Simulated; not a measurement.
## Polarisability and absorbance of two-dimensional MgVCl2O

Wanted: the polarisability per area and the absorbance of a MgVCl2O sheet.

Method: DFT, PBE+U, plane-wave PAW, default files, scalar-relativistic, independent-particle optical response without local fields.

### 1. Set-up

The cell holds 5 atoms: 1 V, 2 Cl, 1 Mg and 1 O. Its edges and angles: a = 4.318 Å, b = 3.923 Å, c = 30.377 Å, α = 90.0°, β = 90.0°, γ = 90.0°. It derives from MgVCl2O. One layer cut from layered MgVCl2O. Vacuum lies along c. The height across the vacuum is the one that the program set for its solve, not the one typed.

### 2. Relaxation

Spectra hang on bond lengths, so the cell is first brought to its minimum.

This step: DFT, PBE+U, plane-wave PAW, default files, scalar-relativistic, relaxation.

Input file input.yaml:

```yaml
crystal:
  lattice:
    - [4.31811488, 0.0, 0.0]
    - [0.0, 3.92315201, 0.0]
    - [0.0, 0.0, 19.28850829]
  atoms:
    - { symbol: V, position: [0.50041859, 0.0, 0.50157757], spin: 2.0 }
    - { symbol: Cl, position: [0.49498188, 0.5, 0.58524527] }
    - { symbol: Cl, position: [0.49992749, 0.5, 0.41475473] }
    - { symbol: Mg, position: [0.00203253, 0.5, 0.49475118] }
    - { symbol: O, position: [0.0, 0.0, 0.49811387] }
  periodic: [true, true, false]
magnetization:
  spin_polarized: true
kpoints:
  mp_grid: { grid: [6, 7, 1] }
scf:
  occupations: { method: fermi_dirac, width: 0.05 }
hamiltonian:
  xc: pbe
  pseudopotentials: { kind: paw }
  hubbard: [{ species: V, l: d, u_eff: 3.25 }]
output:
  forces: true
  stress: true
relax:
  f_tol: 0.02
  max_steps: 50
  cell: {}
```

The run is started by

```sh
$ dft run input.yaml --threads 4 --pin off --max-ram 8192MiB --backend cpu --events-out ev --progress --plain --runs-dir out
```

Numbers of over 12 decimals in the logs are rounded to 6 here.

The program printed:

```text
Warning: crystal.periodic: the lattice vector that does not repeat stood 0.000° off the slab's normal, 19.289 Å along it as the deck builds it. The run solves the slab on a vector along the normal, 30.377 Å long, with every atom where it was (on the deck's vector they left 16.00 Å outside them, and the widest stretch free of ions among them is 1.61 Å). A fractional position that the run reports is one of the run's ce [...]
crystal.periodic: the lattice vector that does not repeat stood 0.000° off the slab's normal, 19.289 Å along it as the deck builds it. The run solves the slab on a vector along the normal, 30.377 Å long, with every atom where it was (on the deck's vector they left 16.00 Å outside them, and the widest stretch free of ions among them is 1.61 Å). A fractional position that the run reports is one of the run's cell, which [...]
V: projections on atomic orbitals take those of the free atom [Ne] 3s2 3p6 3d3 4s2, of charge +0.00 (hamiltonian.pseudopotentials.projection_atoms); the dataset's partial waves leave at most 5.8e-7 of an orbital's norm unspanned inside its sphere
Cl: projections on atomic orbitals take those of the free atom [Ne] 3s2 3p5, of charge +0.00 (hamiltonian.pseudopotentials.projection_atoms); the dataset's partial waves leave at most 2.1e-7 of an orbital's norm unspanned inside its sphere
Mg: projections on atomic orbitals take those of the free atom [He] 2s2 2p6 3s2, of charge +0.00 (hamiltonian.pseudopotentials.projection_atoms); the dataset's partial waves leave at most 2.0e-8 of an orbital's norm unspanned inside its sphere
O: projections on atomic orbitals take those of the free atom [He] 2s2 2p4, of charge +0.00 (hamiltonian.pseudopotentials.projection_atoms); the dataset's partial waves leave at most 1.9e-8 of an orbital's norm unspanned inside its sphere
Engine: dft, x86_64-unknown-linux-gnu
Pseudopotentials: kind: paw
Pseudopotential: V, paw, valence charge 13, recommended cutoff 420 eV (normal), V.paw
Pseudopotential: Cl, paw, valence charge 7, recommended cutoff 420 eV (normal), Cl.paw
Pseudopotential: Mg, paw, valence charge 10, recommended cutoff 420 eV (normal), Mg.paw
Pseudopotential: O, paw, valence charge 6, recommended cutoff 420 eV (normal), O.paw
Functional definition: PBE
  parameter kappa = 0.804
  parameter beta = 0.066725
  exchange = pbe_x(kappa = kappa, mu = beta*pi^2/3)
  correlation = pbe_c(beta = beta)
Crystal: 5 atoms, lattice volume = 514.606 Å³
Basis set: ecut = 420 eV, 10075 PW (Γ), exchange–correlation on 60×54×432 points (8 copies of the dense FFT grid, shifted against one another)
Bands: 28, of which v1, the nominal top of the filled ones, is band 22 counted from 1 (21 counted from 0)
Symmetry: 2 space group operations
Space group: Pm (ITA 6), of the structure as read, at distance tolerance 8.0e-5 Å
Magnetic group: BNS 6.18 (UNI 25), of the structure as read, at distance tolerance 8.0e-5 Å
k-points: 16 of 42 (time reversal used)
Non-local potential: V, projectors of the file, l = 0: 3, l = 1: 2, l = 2: 3, l = 3: 1
Non-local potential: Cl, projectors of the file, l = 0: 2, l = 1: 2, l = 2: 2
Non-local potential: Mg, projectors of the file, l = 0: 3, l = 1: 2, l = 2: 1
Non-local potential: O, projectors of the file, l = 0: 2, l = 1: 2, l = 2: 1
PAW form: soft (Blöchl's): semilocal exchange-correlation on the pseudo side does not see the compensation charge
PAW one-centre angular grid: V, 590 points (default); XC on 64 Gauss nodes
PAW one-centre angular grid: Cl, 110 points (default); XC on 64 Gauss nodes
PAW one-centre angular grid: Mg, 110 points (default); XC on 64 Gauss nodes
PAW one-centre angular grid: O, 110 points (default); XC on 64 Gauss nodes
Initial density: superposition of atomic densities (neutral atoms: chi_scale 0, normalization atom)
Starting moments: Σ|m| = 2 μB on 1 of 5 sites
Initial wavefunctions: pseudopotential atomic-orbital guess
Functional: x = pbe(κ = 0.804, μ = 0.219515), c = pbe(β = 0.066725)
SCF iter   1: F=—  HF=-7567.566518 eV  |F-HF|=—  |Δ(HF+E_count)|=         —  Δρ=2.64e-2 (↑2.64e-2 ↓2.18e-2)  dr2=9.68e0  dr2_m=9.21e-1  M=3.000 μB ∫|m|=3.183 μB  β_m=1.00  ethr=3.10e-3  ⟨swp⟩=17.3  Hψ=6732  notcnv=0
preconditioner: auto → none  [metal: Δε(μ)=0.111 eV  Ē_g=9.988 eV  σ=0.050 eV  W_gap=0.49  n_scr=56 (ndim 8)  ℏωp=8.2 eV  f_vac=0.786  D(μ)=0.70/eV (n_scr^D=4)  sad-step TF]
SCF iter   2: F=—  HF=-7566.586499 eV  |F-HF|=—  |Δ(HF+E_count)|=   9.80e-1  Δρ=9.67e-3 (↑9.67e-3 ↓8.20e-3)  dr2=2.54e0  dr2_m=1.23e-2  M=3.000 μB ∫|m|=3.237 μB  β_m=1.00  ethr=3.10e-3  ⟨swp⟩=3.4  Hψ=2124  notcnv=0  defer=35
preconditioner: auto → Resta (q_TF=auto, 1.804 Å⁻¹)  ε∞=1.7  [insulator: Δε(μ)=1.057 eV  Ē_g=9.936 eV  σ=0.050 eV  W_gap=1.00  n_scr=56 (ndim 8)  ℏωp=8.2 eV  f_vac=0.783  D(μ)=0.00/eV (n_scr^D=0)  ε∞_Penn≈1.7  vacuum switching on, ρ_ref=7.2e-3 e/Å³]
spin=Collinear: Resta preconditioning applied to the charge; magnetization (m = ρ↑ − ρ↓) channel mixes plain (no charge-response kernel on spin).
SCF iter   3: F=—  HF=-7566.471215 eV  |F-HF|=—  |Δ(HF+E_count)|=   1.15e-1  Δρ=5.75e-3 (↑5.75e-3 ↓5.41e-3)  dr2=4.26e-1  dr2_m=3.12e-3  M=3.000 μB ∫|m|=3.201 μB  β_m=0.30  ethr=3.10e-3  ⟨swp⟩=3.4  Hψ=1981  notcnv=0  defer=28
SCF iter   4: F=—  HF=-7566.620411 eV  |F-HF|=—  |Δ(HF+E_count)|=   1.49e-1  Δρ=2.18e-3 (↑2.18e-3 ↓1.51e-3)  dr2=6.63e-2  dr2_m=2.55e-3  M=3.000 μB ∫|m|=3.176 μB  β_m=0.30  ethr=9.90e-4  ⟨swp⟩=3.9  Hψ=1862  notcnv=0  defer=28
SCF iter   5: F=—  HF=-7566.749432 eV  |F-HF|=—  |Δ(HF+E_count)|=   1.29e-1  Δρ=1.05e-3 (↑7.13e-4 ↓1.05e-3)  dr2=1.09e-2  dr2_m=1.18e-3  M=3.000 μB ∫|m|=3.166 μB  β_m=1.00  ethr=1.54e-4  ⟨swp⟩=3.8  Hψ=2077  notcnv=0  defer=27
SCF iter   6: F=—  HF=-7566.818777 eV  |F-HF|=—  |Δ(HF+E_count)|=   6.93e-2  Δρ=5.20e-4 (↑5.20e-4 ↓3.46e-4)  dr2=2.56e-3  dr2_m=8.25e-5  M=3.000 μB ∫|m|=3.153 μB  β_m=0.30  ethr=2.53e-5  ⟨swp⟩=2.7  Hψ=1963  notcnv=0  defer=28
SCF iter   7: F=—  HF=-7566.854909 eV  |F-HF|=—  |Δ(HF+E_count)|=   3.61e-2  Δρ=2.31e-4 (↑2.31e-4 ↓2.10e-4)  dr2=5.00e-4  dr2_m=8.84e-5  M=3.000 μB ∫|m|=3.147 μB  β_m=1.00  ethr=5.95e-6  ⟨swp⟩=2.8  Hψ=1616  notcnv=0  defer=28
SCF iter   8: F=—  HF=-7566.873139 eV  |F-HF|=—  |Δ(HF+E_count)|=   1.82e-2  Δρ=1.33e-4 (↑1.33e-4 ↓4.25e-5)  dr2=1.01e-4  dr2_m=1.73e-5  M=3.000 μB ∫|m|=3.140 μB  β_m=0.30  ethr=1.16e-6  ⟨swp⟩=2.7  Hψ=1801  notcnv=0  defer=28
[...]
- { symbol: Cl, position: [0.499611, 0.5, 0.262773] }
    - { symbol: Mg, position: [-0.000614499, 0.5, 0.316520] }
    - { symbol: O, position: [-0.000453785, 0, 0.316745] }
--- Search for a lower minimum behind the relaxation: the rows below count on from the relaxation's ---
SCF iter   1: F=—  HF=-7567.452984 eV  |F-HF|=—  |Δ(HF+E_count)|=         —  Δρ=2.53e-2 (↑2.53e-2 ↓2.09e-2)  dr2=9.69e0  dr2_m=6.88e-1  M=3.000 μB ∫|m|=3.168 μB  β_m=1.00  ethr=3.10e-3  ⟨swp⟩=17.1  Hψ=6698  notcnv=0
preconditioner: auto → none  [metal: Δε(μ)=0.103 eV  Ē_g=9.998 eV  σ=0.050 eV  W_gap=0.46  n_scr=56 (ndim 8)  ℏωp=8.2 eV  f_vac=0.786  D(μ)=0.73/eV (n_scr^D=4)  sad-step TF]
SCF iter   2: F=—  HF=-7566.521180 eV  |F-HF|=—  |Δ(HF+E_count)|=   9.32e-1  Δρ=9.63e-3 (↑9.63e-3 ↓8.33e-3)  dr2=2.55e0  dr2_m=1.22e-2  M=3.000 μB ∫|m|=3.236 μB  β_m=1.00  ethr=3.10e-3  ⟨swp⟩=3.5  Hψ=2127  notcnv=0  defer=35
preconditioner: auto → Resta (q_TF=auto, 1.805 Å⁻¹)  ε∞=1.7  [insulator: Δε(μ)=1.044 eV  Ē_g=9.976 eV  σ=0.050 eV  W_gap=1.00  n_scr=56 (ndim 8)  ℏωp=8.2 eV  f_vac=0.783  D(μ)=0.00/eV (n_scr^D=0)  ε∞_Penn≈1.7  vacuum switching on, ρ_ref=7.2e-3 e/Å³]
spin=Collinear: Resta preconditioning applied to the charge; magnetization (m = ρ↑ − ρ↓) channel mixes plain (no charge-response kernel on spin).
SCF iter   3: F=—  HF=-7566.445489 eV  |F-HF|=—  |Δ(HF+E_count)|=   7.57e-2  Δρ=5.77e-3 (↑5.77e-3 ↓5.44e-3)  dr2=4.27e-1  dr2_m=3.50e-3  M=3.000 μB ∫|m|=3.203 μB  β_m=0.30  ethr=3.10e-3  ⟨swp⟩=3.6  Hψ=2016  notcnv=0  defer=27
SCF iter   4: F=—  HF=-7566.611086 eV  |F-HF|=—  |Δ(HF+E_count)|=   1.66e-1  Δρ=2.20e-3 (↑2.20e-3 ↓1.46e-3)  dr2=6.59e-2  dr2_m=3.12e-3  M=3.000 μB ∫|m|=3.177 μB  β_m=0.30  ethr=9.92e-4  ⟨swp⟩=3.6  Hψ=1803  notcnv=0  defer=27
SCF iter   5: F=—  HF=-7566.748614 eV  |F-HF|=—  |Δ(HF+E_count)|=   1.38e-1  Δρ=1.18e-3 (↑7.62e-4 ↓1.18e-3)  dr2=1.42e-2  dr2_m=1.35e-3  M=3.000 μB ∫|m|=3.167 μB  β_m=1.00  ethr=1.53e-4  ⟨swp⟩=3.9  Hψ=2088  notcnv=0  defer=27
SCF iter   6: F=—  HF=-7566.821359 eV  |F-HF|=—  |Δ(HF+E_count)|=   7.27e-2  Δρ=5.15e-4 (↑5.15e-4 ↓3.46e-4)  dr2=2.38e-3  dr2_m=9.14e-5  M=3.000 μB ∫|m|=3.154 μB  β_m=0.30  ethr=3.29e-5  ⟨swp⟩=2.5  Hψ=1796  notcnv=0  defer=27
SCF iter   7: F=—  HF=-7566.858851 eV  |F-HF|=—  |Δ(HF+E_count)|=   3.75e-2  Δρ=2.29e-4 (↑2.29e-4 ↓2.27e-4)  dr2=5.43e-4  dr2_m=9.22e-5  M=3.000 μB ∫|m|=3.148 μB  β_m=0.30  ethr=5.54e-6  ⟨swp⟩=3.0  Hψ=1678  notcnv=0  defer=27
Mixer restart at iter 7: flushing history
spin-set hold released at iteration 7 (site moments contracting): the magnetisation degrees of freedom join the quasi-Newton model from the next iteration; the mixer history was flushed
SCF iter   8: F=—  HF=-7566.877724 eV  |F-HF|=—  |Δ(HF+E_count)|=   1.89e-2  Δρ=2.44e-4 (↑2.44e-4 ↓1.22e-4)  dr2=1.84e-4  dr2_m=9.68e-5  M=3.000 μB ∫|m|=3.143 μB  β_m=0.65  ethr=1.26e-6  ⟨swp⟩=2.5  Hψ=1650  notcnv=0  defer=27
SCF iter   9: F=—  HF=-7566.898343 eV  |F-HF|=—  |Δ(HF+E_count)|=   2.06e-2  Δρ=4.53e-4 (↑4.02e-4 ↓4.53e-4)  dr2=3.09e-3  dr2_m=3.99e-5  M=3.000 μB ∫|m|=3.128 μB  β_m=0.50  ethr=4.29e-7  ⟨swp⟩=4.0  Hψ=2183  notcnv=0  defer=27
SCF iter  10: F=—  HF=-7566.897635 eV  |F-HF|=—  |Δ(HF+E_count)|=   7.09e-4  Δρ=9.49e-5 (↑9.49e-5 ↓5.45e-5)  dr2=9.91e-6  dr2_m=2.37e-5  M=3.000 μB ∫|m|=3.127 μB  β_m=0.75  ethr=4.29e-7  ⟨swp⟩=3.3  Hψ=2007  notcnv=0  defer=27
SCF iter  11: F=—  HF=-7566.897679 eV  |F-HF|=—  |Δ(HF+E_count)|=   4.41e-5  Δρ=3.54e-5 (↑3.54e-5 ↓2.39e-5)  dr2=3.36e-6  dr2_m=3.67e-6  M=3.000 μB ∫|m|=3.124 μB  β_m=0.87  ethr=2.30e-8  ⟨swp⟩=3.0  Hψ=1942  notcnv=0  defer=27
SCF iter  12: F=—  HF=-7566.897687 eV  |F-HF|=—  |Δ(HF+E_count)|=   7.93e-6  Δρ=1.77e-5 (↑1.77e-5 ↓1.13e-5)  dr2=6.50e-6  dr2_m=1.56e-7  M=3.000 μB ∫|m|=3.123 μB  β_m=0.70  ethr=7.81e-9  ⟨swp⟩=2.9  Hψ=1799  notcnv=0  defer=27
SCF iter  13: F=—  HF=-7566.897685 eV  |F-HF|=—  |Δ(HF+E_count)|=   1.36e-6  Δρ=6.07e-6 (↑6.07e-6 ↓3.18e-6)  dr2=1.47e-7  dr2_m=6.23e-8  M=3.000 μB ∫|m|=3.123 μB  β_m=0.81  ethr=7.81e-9  ⟨swp⟩=2.9  Hψ=1653  notcnv=0  defer=27
iter 14 met the thresholds in force, and the SCF goes on: an eigenvalue changes by 1.11 meV, over its tolerance of 0.50 meV (output.eigenvalues, Limitations)
SCF iter  14: F=-7566.897686 eV  HF=-7566.897686 eV  |F-HF|=2.25e-8  |Δ(HF+E_count)|=   1.74e-7  Δρ=3.39e-6 (↑3.39e-6 ↓1.16e-6)  dr2=6.11e-8  dr2_m=1.25e-8  M=3.000 μB ∫|m|=3.123 μB  β_m=0.79  ethr=2.33e-10  ⟨swp⟩=3.6  Hψ=2264  notcnv=0
SCF iter  15: F=-7566.897686 eV  HF=-7566.897686 eV  |F-HF|=2.39e-9  |Δ(HF+E_count)|=   2.97e-8  Δρ=8.84e-7 (↑8.84e-7 ↓6.34e-7)  dr2=1.78e-9  dr2_m=2.14e-9  M=3.000 μB ∫|m|=3.123 μB  ethr=1.42e-10  ⟨swp⟩=1.9  Hψ=2798  notcnv=0
SCF 1 converged in 15 iterations: F = -7566.897686 eV  dr2 = 1.78e-9
a single-point calculation of the run's input, under the relaxation's own `scf.mixing.negative_modes` where the relaxation goes by `scf.lower_state_search: light` itself or types `scf.max_iter`, was made at the relaxed geometry, from the atoms, in 15 SCF iterations in all. It converged +0.0 meV from the relaxation's final energy, with moments (2.24, 0.00, 0.00, 0.00, 0.03 Bohr magnetons, atom by atom), which does not count as lower, and the relaxation's result stands. No further magnetic order was relaxed to its end, and one can end lower (see `relax.adjacent_minimum`).
SCF converged after 7 iterations
Magnetization: 3.0000 μB (23.0000 up, 20.0000 down)
Absolute magnetization: 3.1227 μB (∫|ρ↑−ρ↓|, with the PAW one-centre terms)
Spin contamination: 0.0095 ħ² per cell (⟨S²⟩ above its minimum at these occupations)
Per-site moments (μB) at R_I (Å): [(2.242916, 0.888200), (-0.00300487, 1.054230), (-0.00321394, 1.055980), (0.00216124, 0.808851), (0.032231, 0.808851)]
Free energy (F): -7566.897686 eV
Harris-Foulkes:  -7566.897686 eV  (|F-HF|=2.73e-11)
Internal energy: -7566.897686 eV  (E = F + TS)
E sigma→0 (E₀):  -7566.897686 eV
Fermi energy:    -3.858888 eV
--- Per-component energies (eV) ---
  E_band       = -1149.031848
  E_kinetic    = 908.674569
  E_local      = -67178.938333  (includes V_loc(G=0)·N_el)
  E_nonlocal   = 161.225639
  E_hartree    = 32882.076501
  E_xc         = -446.484291
  E_vxc        = -539.476118  (∫ρ·V_xc dr)
  E_hubbard    = 0.991674  (on-site DFT+U / exact-exchange correction)
  E_vhub       = -3.905885  (the Hubbard potential's part of the band-sum identity)
  E_paw        = -2886.022708  (= ΣΔE_a)
  E_vpaw       = -260.768026  (= ΣTr[D̂ρ^β])
  E_aug_tail   = 0.002914  (compensation charges beyond the density's cutoff)
  E_ewald      = 28991.576350
  E_smearing   = -0.000000  (= −TS)
  E_closure    = -0.000000  (closes the sum)
  Σ components = -7566.897686   (vs F -7566.897686, Δ=0.00e0)
--- Forces (eV/Å), atoms counted from 1 ---
  atom   1  V      0.00058460     0.00000000     0.00137902
  atom   2  Cl     0.00099706     0.00000000    -0.01061574
  atom   3  Cl    -0.00051570     0.00000000     0.00365074
  atom   4  Mg     0.00200080     0.00000000     0.01081549
  atom   5  O     -0.00306083     0.00000000    -0.00522976
  max |Σ_I F_I| component: 5.93e-6 eV/Å
--- 2D stress c σ (N/m, compression-positive) ---
        0.012924      -0.000000      -0.000000
       -0.000000       0.032050      -0.000000
       -0.000000      -0.000000       0.000000
  P = ½ c Tr σ = 0.0225 N/m
--- Relaxed structure (4 steps of the walk, 4 accepted, 1 SCFs on fresh bases) ---
  F+E_penalty+E_count = -7566.89768556 eV   max|allowed force component| = 1.082e-2 eV/Å   (the final SCF, on the basis selected at the relaxed cell)
  cell:  # Å, volume = 513.0941 Å³
    - [4.307052, 1.4085492056954125e-18, 0]
    - [1.2797141347725933e-18, 3.921676, 0]
    - [0, 0, 30.377016]
  atoms:
    - { symbol: V, position: [0.499471, 1.1579643653018724e-19, 0.316950] }
    - { symbol: Cl, position: [0.499347, 0.5, 0.370910] }
    - { symbol: Cl, position: [0.499611, 0.5, 0.262773] }
    - { symbol: Mg, position: [-0.000614499, 0.5, 0.316520] }
    - { symbol: O, position: [-0.000453785, 0, 0.316745] }
```

It took 57 s on 4 threads of Intel Xeon Platinum 8488C (Sapphire Rapids), shared host; peak memory 1.3 GiB; 3.3 min of CPU time.

With the open boundary the program solves in a cell lengthened to 30.4 Å along the normal; volumes below are of that cell.

Relaxation path:

```csv
step,energy less that of the first step (eV),largest force component (eV/Å),volume (Å³)
1,0.0000,0.1068,514.61
2,-0.0017,0.0623,513.94
3,-0.0033,0.0896,513.05
4,-0.0053,0.0109,513.09
5*,-0.0051,0.0108,513.09
5*,-0.0051,0.0108,513.09
```

Relaxation steps marked * repeat the geometry before them on a plane-wave basis chosen anew for their cell, so energy and pressure can jump there.

Forces are held to the 2 operations that the run works with; a distortion that breaks them can't arise in this run.

```csv
cell as run,before,after,change
a (Å),4.318,4.307,-0.3 %
b (Å),3.923,3.922,-0.0 %
```

The atoms that moved most (Å, along periodic axes as changes of fractional coordinates times the final cell, across vacuum about the mean position):

```csv
atom,dx,dy,dz,length
Mg4,-0.011,0.000,0.072,0.073
V1,-0.004,0.000,-0.047,0.047
Cl2,0.019,0.000,-0.021,0.028
Cl3,-0.001,0.000,-0.018,0.018
O5,-0.002,0.000,0.014,0.014
```

Final coordinates:

```xyz
5
Lattice="4.3071 0.0000 0.0000 0.0000 3.9217 0.0000 0.0000 0.0000 30.3770" Properties=species:S:1:pos:R:3
V     2.1512    0.0000    9.6280
Cl    2.1507    1.9608   11.2671
Cl    2.1518    1.9608    7.9823
Mg   -0.0026    1.9608    9.6149
O    -0.0020    0.0000    9.6218
```

The relaxation ends with a largest force component of 0.011 eV/Å.

(Continued in part 2 of 2.)

[Logs are printed without paths, hosts, clocks, repeated set-up lines and the standing remarks that a program may print on its own settings, such as how far it seeks lower states.]

[Hosts, paths, dates, database ids (printed as entryN), source tags and the programs' standing remarks are cut or masked in the printed files.]
